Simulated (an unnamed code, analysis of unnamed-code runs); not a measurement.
# Li2O (Fm-3m): the host for defect calculations, part 3 of 3

Aim: the runs on the perfect crystal Li2O (Fm-3m) that a defect calculation needs first.

unnamed code; plane-wave PAW DFT, PBE; relaxation of the host's cell and atoms (the session's first sound run).

So far. Step 3 (Dielectric tensors of the host): The electronic dielectric tensor is isotropic, 2.92. The static dielectric tensor is isotropic, 7.83.

## 5. Defect free supercell relaxed from displaced atoms

This step: plane-wave PAW DFT, PBE; relaxation of the defect-free supercell from random displacements, a test of the host's stability (unnamed code).

File pristine.rattled/input.yaml:

```yaml
crystal:
  lattice:
    - [9.2514686808, 4.6257343404, 0.0]
    - [-4.6257343404, 4.6257343404, 0.0]
    - [0.0, 0.0, 9.2514686808]
  atoms:
    - { symbol: Li, position: [0.0, 0.25, 0.125] }
    - { symbol: Li, position: [0.0, 0.75, 0.125] }
    - { symbol: Li, position: [0.1666666667, 0.0833333333, 0.375] }
    - { symbol: Li, position: [0.1666666667, 0.5833333333, 0.375] }
    - { symbol: Li, position: [0.3333333333, 0.4166666667, 0.125] }
    - { symbol: Li, position: [0.3333333333, 0.9166666667, 0.125] }
    - { symbol: Li, position: [0.5, 0.25, 0.375] }
    - { symbol: Li, position: [0.5, 0.75, 0.375] }
    - { symbol: Li, position: [0.6666666667, 0.0833333333, 0.125] }
    - { symbol: Li, position: [0.6666666667, 0.5833333333, 0.125] }
    - { symbol: Li, position: [0.8333333333, 0.4166666667, 0.375] }
    - { symbol: Li, position: [0.8333333333, 0.9166666667, 0.375] }
    - { symbol: Li, position: [0.0, 0.25, 0.375] }
    - { symbol: Li, position: [0.0, 0.75, 0.375] }
    - { symbol: Li, position: [0.1666666667, 0.0833333333, 0.125] }
    - { symbol: Li, position: [0.1666666667, 0.5833333333, 0.125] }
    - { symbol: Li, position: [0.3333333333, 0.4166666667, 0.375] }
    - { symbol: Li, position: [0.3333333333, 0.9166666667, 0.375] }
    - { symbol: Li, position: [0.5, 0.25, 0.125] }
    - { symbol: Li, position: [0.5, 0.75, 0.125] }
    - { symbol: Li, position: [0.6666666667, 0.0833333333, 0.375] }
    - { symbol: Li, position: [0.6666666667, 0.5833333333, 0.375] }
    - { symbol: Li, position: [0.8333333333, 0.4166666667, 0.125] }
    - { symbol: Li, position: [0.8333333333, 0.9166666667, 0.125] }
    - { symbol: O, position: [0.0, 0.0, 0.0] }
    - { symbol: O, position: [0.0, 0.5, 0.0] }
    - { symbol: O, position: [0.1666666667, 0.3333333333, 0.25] }
    - { symbol: O, position: [0.1666666667, 0.8333333333, 0.25] }
    - { symbol: O, position: [0.3333333333, 0.1666666667, 0.0] }
    - { symbol: O, position: [0.3333333333, 0.6666666667, 0.0] }
    - { symbol: O, position: [0.5, 0.0, 0.25] }
    - { symbol: O, position: [0.5, 0.5, 0.25] }
    - { symbol: O, position: [0.6666666667, 0.3333333333, 0.0] }
    - { symbol: O, position: [0.6666666667, 0.8333333333, 0.0] }
    - { symbol: O, position: [0.8333333333, 0.1666666667, 0.25] }
    - { symbol: O, position: [0.8333333333, 0.6666666667, 0.25] }
    - { symbol: Li, position: [0.0, 0.25, 0.625] }
    - { symbol: Li, position: [0.0, 0.75, 0.625] }
    - { symbol: Li, position: [0.1666666667, 0.0833333333, 0.875] }
    - { symbol: Li, position: [0.1666666667, 0.5833333333, 0.875] }
    - { symbol: Li, position: [0.3333333333, 0.4166666667, 0.625] }
    - { symbol: Li, position: [0.3333333333, 0.9166666667, 0.625] }
    - { symbol: Li, position: [0.5, 0.25, 0.875] }
    - { symbol: Li, position: [0.5, 0.75, 0.875] }
    - { symbol: Li, position: [0.6666666667, 0.0833333333, 0.625] }
    - { symbol: Li, position: [0.6666666667, 0.5833333333, 0.625] }
    - { symbol: Li, position: [0.8333333333, 0.4166666667, 0.875] }
    - { symbol: Li, position: [0.8333333333, 0.9166666667, 0.875] }
    - { symbol: Li, position: [0.0, 0.25, 0.875] }
    - { symbol: Li, position: [0.0, 0.75, 0.875] }
    - { symbol: Li, position: [0.1666666667, 0.0833333333, 0.625] }
    - { symbol: Li, position: [0.1666666667, 0.5833333333, 0.625] }
    - { symbol: Li, position: [0.3333333333, 0.4166666667, 0.875] }
    - { symbol: Li, position: [0.3333333333, 0.9166666667, 0.875] }
    - { symbol: Li, position: [0.5, 0.25, 0.625] }
    - { symbol: Li, position: [0.5, 0.75, 0.625] }
    - { symbol: Li, position: [0.6666666667, 0.0833333333, 0.875] }
    - { symbol: Li, position: [0.6666666667, 0.5833333333, 0.875] }
    - { symbol: Li, position: [0.8333333333, 0.4166666667, 0.625] }
    - { symbol: Li, position: [0.8333333333, 0.9166666667, 0.625] }
    - { symbol: O, position: [0.0, 0.0, 0.5] }
    - { symbol: O, position: [0.0, 0.5, 0.5] }
    - { symbol: O, position: [0.1666666667, 0.3333333333, 0.75] }
    - { symbol: O, position: [0.1666666667, 0.8333333333, 0.75] }
    - { symbol: O, position: [0.3333333333, 0.1666666667, 0.5] }
    - { symbol: O, position: [0.3333333333, 0.6666666667, 0.5] }
    - { symbol: O, position: [0.5, 0.0, 0.75] }
    - { symbol: O, position: [0.5, 0.5, 0.75] }
    - { symbol: O, position: [0.6666666667, 0.3333333333, 0.5] }
    - { symbol: O, position: [0.6666666667, 0.8333333333, 0.5] }
    - { symbol: O, position: [0.8333333333, 0.1666666667, 0.75] }
    - { symbol: O, position: [0.8333333333, 0.6666666667, 0.75] }
basis:
  ecutwfc: 420
  xc_grid: 2
hamiltonian:
  xc: pbe
kpoints:
  mp_grid: { grid: [1, 1, 1] }
scf:
  occupations: { method: fermi_dirac, width: 0.01 }
  max_iter: 80
output:
  forces: true
relax:
  f_tol: 0.01
  max_steps: 120
  random_displacement: { amplitude: 0.08, seed: 57 }
checkpoint:
  write: "../pristine.rattled.run"
  compress: false
  write_wavefunctions: false
  write_every: 100000
```

The run is started by

```
> dft run input.yaml --threads 4 --pin off --max-ram 7536MiB --backend cpu --events-out ev --progress --plain --runs-dir out
```

Numbers of over 12 decimals in the logs are rounded to 6 here.

What it wrote:

```text
[...]
Crystal: 72 atoms, lattice volume = 593.873 Å³
Basis set: ecut = 420 eV, 11589 PW (Γ), exchange–correlation on 144×90×128 points (8 copies of the dense FFT grid, shifted against one another)
Bands: 216, of which v1, the nominal top of the filled ones, is band 144 counted from 1 (143 counted from 0)
Symmetry: 1 space group operations
k-points: 1
[...]
SCF iter   1: F=—  HF=-23513.468551 eV  |F-HF|=—  |Δ(HF+E_count)|=         —  Δρ=3.16e-3  dr2=5.01e-2  ethr=1.77e-3  ⟨swp⟩=5.0  Hψ=846  notcnv=0  defer=53
[...]
SCF iter   6: F=-23513.456461 eV  HF=-23513.456461 eV  |F-HF|=1.38e-8  |Δ(HF+E_count)|=   8.68e-8  Δρ=4.18e-6  dr2=1.49e-7  ethr=6.91e-10  ⟨swp⟩=2.0  Hψ=512  notcnv=0
SCF 1 converged in 6 iterations: F = -23513.456461 eV  dr2 = 1.49e-7
[...]
relax step   1: F+E_penalty+E_count = -23513.45646067 eV  Δ(F+E_penalty+E_count) = +0.000e0 eV  max|allowed force component| = 9.828e-1 eV/Å  Δτ_max = 0.0000 Å  (6 SCF iters, dr2 threshold 2.50e-6 eV, accepted)
[...]
relax step   2: F+E_penalty+E_count = -23514.42874329 eV  Δ(F+E_penalty+E_count) = -9.723e-1 eV  max|allowed force component| = 5.373e-1 eV/Å  Δτ_max = 0.0541 Å  (6 SCF iters, dr2 threshold 6.04e-5 eV, accepted)
relax step   3: F+E_penalty+E_count = -23515.09144529 eV  Δ(F+E_penalty+E_count) = -6.627e-1 eV  max|allowed force component| = 3.583e-2 eV/Å  Δτ_max = 0.0844 Å  (6 SCF iters, dr2 threshold 1.80e-5 eV, accepted)
relax step   4: F+E_penalty+E_count = -23515.08526726 eV  Δ(F+E_penalty+E_count) = +6.178e-3 eV  max|allowed force component| = 5.180e-2 eV/Å  Δτ_max = 0.0089 Å  (6 SCF iters, rejected (line search))
relax step   5: F+E_penalty+E_count = -23515.09407801 eV  Δ(F+E_penalty+E_count) = -2.633e-3 eV  max|allowed force component| = 2.012e-2 eV/Å  Δτ_max = 0.0044 Å  (6 SCF iters, accepted)
relax step   6: F+E_penalty+E_count = -23515.09455914 eV  Δ(F+E_penalty+E_count) = -4.811e-4 eV  max|allowed force component| = 1.833e-2 eV/Å  Δτ_max = 0.0150 Å  (6 SCF iters, accepted)
relax step   7: F+E_penalty+E_count = -23515.09541562 eV  Δ(F+E_penalty+E_count) = -8.565e-4 eV  max|allowed force component| = 6.419e-3 eV/Å  Δτ_max = 0.0041 Å  (6 SCF iters, dr2 threshold 1.06e-7 eV, accepted)
[...]
SCF iter   7: F=-23515.095416 eV  HF=-23515.095416 eV  |F-HF|=0.00e0  |Δ(HF+E_count)|=  7.28e-12  Δρ=2.66e-8  dr2=2.57e-12  ethr=1.00e-12  ⟨swp⟩=1.0  Hψ=368  notcnv=0
SCF 8 converged in 7 iterations: F = -23515.095416 eV  dr2 = 2.57e-12
relax step   8: F+E_penalty+E_count = -23515.09541562 eV  Δ(F+E_penalty+E_count) = -2.910e-11 eV  max|allowed force component| = 6.419e-3 eV/Å  Δτ_max = 0.0000 Å  (7 SCF iters, accepted)
SCF converged after 7 iterations
Free energy (F): -23515.095416 eV
[...]
Internal energy: -23515.095416 eV  (E = F + TS)
E sigma→0 (E₀):  -23515.095416 eV
Fermi energy:    5.434158 eV
[...]
--- Forces (eV/Å), atoms counted from 1 ---
  atom   1  Li     0.00046831    -0.00052758     0.00170316
  atom   2  Li     0.00106837    -0.00103467     0.00161813
  atom   3  Li     0.00236332    -0.00107114     0.00416534
  atom   4  Li     0.00143447     0.00017589     0.00314532
  atom   5  Li     0.00095517    -0.00066770     0.00194055
  atom   6  Li     0.00175146    -0.00030556     0.00245963
  atom   7  Li     0.00030892    -0.00051490     0.00391509
  atom   8  Li     0.00067325    -0.00151274     0.00422522
  atom   9  Li     0.00158671     0.00024160    -0.00034828
  atom  10  Li     0.00157525    -0.00043922    -0.00115782
  atom  11  Li     0.00146148     0.00003862     0.00374824
  atom  12  Li     0.00156516    -0.00010281     0.00391084
  atom  13  Li     0.00000974     0.00090209    -0.00310783
  atom  14  Li    -0.00080438     0.00041437    -0.00372185
  atom  15  Li    -0.00082389     0.00033277    -0.00249511
  atom  16  Li    -0.00072547     0.00060085    -0.00229216
  atom  17  Li    -0.00065903     0.00098501    -0.00364866
  atom  18  Li    -0.00132656     0.00069763    -0.00370771
  atom  19  Li    -0.00102461     0.00153802    -0.00181129
  atom  20  Li    -0.00096537     0.00102790    -0.00177760
  atom  21  Li    -0.00149078     0.00031259    -0.00548448
  atom  22  Li    -0.00114213     0.00065446    -0.00526833
  atom  23  Li    -0.00134781    -0.00004100    -0.00130288
  atom  24  Li    -0.00175175     0.00042629    -0.00089402
  atom  25  O     -0.00124234    -0.00161371    -0.00228957
  atom  26  O     -0.00016397    -0.00006286    -0.00043856
  atom  27  O      0.00006347     0.00047128     0.00104072
  atom  28  O     -0.00107883     0.00092873    -0.00051709
  atom  29  O     -0.00054018    -0.00081081    -0.00090456
  atom  30  O     -0.00009241     0.00044385    -0.00159165
  atom  31  O     -0.00038714    -0.00075560     0.00126864
  atom  32  O      0.00060609     0.00010125     0.00129198
  atom  33  O      0.00133415     0.00050397    -0.00029514
  atom  34  O      0.00010343     0.00052532    -0.00093583
  atom  35  O     -0.00140625    -0.00034233     0.00028051
  atom  36  O     -0.00011589    -0.00139795     0.00183337
  atom  37  Li    -0.00010574    -0.00013401     0.00149037
  atom  38  Li     0.00098942    -0.00039735     0.00173330
  atom  39  Li     0.00156617     0.00003478     0.00451632
  atom  40  Li     0.00114007    -0.00095074     0.00432557
[...]
atom  61  O     -0.00042749    -0.00021630    -0.00186820
  atom  62  O     -0.00075626    -0.00069113    -0.00026855
  atom  63  O      0.00024535     0.00199369     0.00166668
  atom  64  O     -0.00010057    -0.00013107    -0.00047108
  atom  65  O      0.00078196    -0.00058457     0.00118213
  atom  66  O      0.00068774     0.00083358    -0.00187744
  atom  67  O      0.00040726     0.00151585     0.00236788
  atom  68  O      0.00096269     0.00015799     0.00205461
  atom  69  O      0.00006802    -0.00011204    -0.00020306
  atom  70  O     -0.00044484     0.00002920    -0.00008115
  atom  71  O      0.00056823    -0.00041019     0.00110826
  atom  72  O     -0.00077518    -0.00047337     0.00337462
  max |Σ_I F_I| component: 2.69e-6 eV/Å
--- Relaxed structure (8 steps of the walk, 7 accepted, 0 SCFs on fresh bases) ---
  F+E_penalty+E_count = -23515.09541562 eV   max|allowed force component| = 6.419e-3 eV/Å
  atoms:
    - { symbol: Li, position: [-0.000320, 0.249722, 0.125084] }
    - { symbol: Li, position: [-0.000305, 0.749766, 0.125112] }
    - { symbol: Li, position: [0.166312, 0.083120, 0.374800] }
    - { symbol: Li, position: [0.166301, 0.583031, 0.374837] }
    - { symbol: Li, position: [0.333000, 0.416405, 0.125073] }
    - { symbol: Li, position: [0.332972, 0.916385, 0.125062] }
    - { symbol: Li, position: [0.499669, 0.249714, 0.374734] }
    - { symbol: Li, position: [0.499686, 0.749774, 0.374724] }
    - { symbol: Li, position: [0.666319, 0.083049, 0.125296] }
    - { symbol: Li, position: [0.666312, 0.583070, 0.125301] }
    - { symbol: Li, position: [0.832982, 0.416419, 0.374719] }
    - { symbol: Li, position: [0.832980, 0.916375, 0.374693] }
    - { symbol: Li, position: [-0.000372, 0.249689, 0.376802] }
    - { symbol: Li, position: [-0.000319, 0.749710, 0.376833] }
    - { symbol: Li, position: [0.166355, 0.083049, 0.126551] }
    - { symbol: Li, position: [0.166333, 0.583008, 0.126561] }
    - { symbol: Li, position: [0.333005, 0.416373, 0.376795] }
    - { symbol: Li, position: [0.332987, 0.916338, 0.376792] }
    - { symbol: Li, position: [0.499652, 0.249655, 0.126474] }
    - { symbol: Li, position: [0.499652, 0.749677, 0.126465] }
    - { symbol: Li, position: [0.666367, 0.083040, 0.377014] }
    - { symbol: Li, position: [0.666330, 0.583012, 0.377009] }
    - { symbol: Li, position: [0.833032, 0.416384, 0.126440] }
    - { symbol: Li, position: [0.833034, 0.916353, 0.126415] }
    - { symbol: O, position: [-0.000295, -0.000261, 0.000818] }
    - { symbol: O, position: [-0.000327, 0.499719, 0.000793] }
    - { symbol: O, position: [0.166323, 0.333037, 0.250795] }
    - { symbol: O, position: [0.166336, 0.833022, 0.250822] }
    - { symbol: O, position: [0.333022, 0.166389, 0.000804] }
    - { symbol: O, position: [0.333001, 0.666366, 0.000811] }
    - { symbol: O, position: [0.499681, -0.000282, 0.250815] }
    - { symbol: O, position: [0.499661, 0.499722, 0.250817] }
    - { symbol: O, position: [0.666320, 0.333046, 0.000822] }
    - { symbol: O, position: [0.666335, 0.833038, 0.000823] }
    - { symbol: O, position: [0.833019, 0.166379, 0.250824] }
    - { symbol: O, position: [0.833019, 0.666405, 0.250803] }
    - { symbol: Li, position: [-0.000308, 0.249724, 0.625089] }
    - { symbol: Li, position: [-0.000336, 0.749731, 0.625109] }
    - { symbol: Li, position: [0.166324, 0.083045, 0.874795] }
    - { symbol: Li, position: [0.166344, 0.583107, 0.874805] }
    - { symbol: Li, position: [0.332954, 0.416375, 0.625058] }
    - { symbol: Li, position: [0.333003, 0.916417, 0.625042] }
    - { symbol: Li, position: [0.499674, 0.249755, 0.874721] }
    - { symbol: Li, position: [0.499696, 0.749716, 0.874707] }
    - { symbol: Li, position: [0.666319, 0.083028, 0.625296] }
    - { symbol: Li, position: [0.666349, 0.583097, 0.625294] }
    - { symbol: Li, position: [0.832998, 0.416362, 0.874689] }
    - { symbol: Li, position: [0.832981, 0.916418, 0.874657] }
    - { symbol: Li, position: [-0.000297, 0.249738, 0.876815] }
    - { symbol: Li, position: [-0.000336, 0.749696, 0.876860] }
    - { symbol: Li, position: [0.166337, 0.083019, 0.626539] }
    - { symbol: Li, position: [0.166328, 0.583050, 0.626557] }
    - { symbol: Li, position: [0.333012, 0.416363, 0.876815] }
    - { symbol: Li, position: [0.333041, 0.916366, 0.876813] }
    - { symbol: Li, position: [0.499676, 0.249725, 0.626439] }
    - { symbol: Li, position: [0.499653, 0.749633, 0.626424] }
    - { symbol: Li, position: [0.666325, 0.083046, 0.877037] }
    - { symbol: Li, position: [0.666364, 0.583006, 0.877014] }
    - { symbol: Li, position: [0.833020, 0.416351, 0.626418] }
    - { symbol: Li, position: [0.833047, 0.916409, 0.626378] }
    - { symbol: O, position: [-0.000326, -0.000281, 0.500810] }
    - { symbol: O, position: [-0.000323, 0.499718, 0.500794] }
    - { symbol: O, position: [0.166314, 0.333014, 0.750789] }
    - { symbol: O, position: [0.166342, 0.833054, 0.750825] }
    - { symbol: O, position: [0.332994, 0.166402, 0.500759] }
    - { symbol: O, position: [0.332979, 0.666370, 0.500810] }
    - { symbol: O, position: [0.499655, -0.000310, 0.750786] }
    - { symbol: O, position: [0.499661, 0.499712, 0.750791] }
    - { symbol: O, position: [0.666340, 0.333050, 0.500815] }
    - { symbol: O, position: [0.666344, 0.833042, 0.500809] }
    - { symbol: O, position: [0.833001, 0.166391, 0.750809] }
    - { symbol: O, position: [0.833019, 0.666390, 0.750778] }
```

Elapsed: 20 s, on 4 threads of Intel Xeon Platinum 8488C (Sapphire Rapids), shared host; peak memory 0.77 GiB; 70 s of CPU time.

The steps of the relaxation:

```
step  energy less that of the first step (eV)  largest force component (eV/Å)
   1                                   0.0000                          0.9829
   2                                  -0.9723                          0.5373
   3                                  -1.6350                          0.0358
   4                                  -1.6288                          0.0518
   5                                  -1.6376                          0.0201
   6                                  -1.6381                          0.0183
   7                                  -1.6390                          0.0064
   8                                  -1.6390                          0.0064
```

Relaxation step 4 was tried and not accepted.

The atoms that moved most (Å, from the sites as typed, ahead of the random displacement, the mean shift of all atoms taken out):

```
atom     dx     dy      dz  length
Li57  0.000  0.000   0.011   0.011
Li58  0.000  0.000   0.011   0.011
Li21  0.000  0.000   0.011   0.011
Li22  0.000  0.000   0.011   0.011
Li48  0.000  0.000  -0.011   0.011
Li47  0.000  0.000  -0.010   0.010
Li12  0.000  0.000  -0.010   0.010
Li44  0.000  0.000  -0.010   0.010
```

The relaxation ends 23 meV an atom lower than the displaced start, with a largest force component of 0.0064 eV/Å.

## 6. Results

| Quantity | Value |
| --- | --- |
| primitive cell vectors, lengths | 3.271, 3.271, 3.271 Å |
| electronic dielectric constant | 2.92 |
| static dielectric constant | 7.83 |
| gap on the k-mesh of the response run (PBE) | 5.08 eV |
| supercell relaxed in its symmetry less the displaced and relaxed one | 0.000 eV |

**Reading.** Step 5: The energy fell by 1.639 eV from the randomly displaced start; against the sites as typed, Li57 ends farthest off, by 0.01 Å, once the mean shift is taken out. The displaced cell ends within 0.01 eV of the symmetric one relaxed in its symmetry, so no lower structure shows in this supercell. The k-mesh can miss the band edges, so this gap is an upper bound at this level. All at zero temperature.

[Logs are printed without paths, hosts, clocks, repeated set-up lines and the standing remarks that a program may print on its own settings, such as how far it seeks lower states.]

[Hosts, paths, dates, database ids (printed as entryN), source tags and the programs' standing remarks are cut or masked in the printed files.]

[Runs of the host that timed out are not shown.]

[For some hosts the program warned that the k-mesh of the response run may be too coarse for force constants and the static dielectric constant; such warnings are not always shown.]
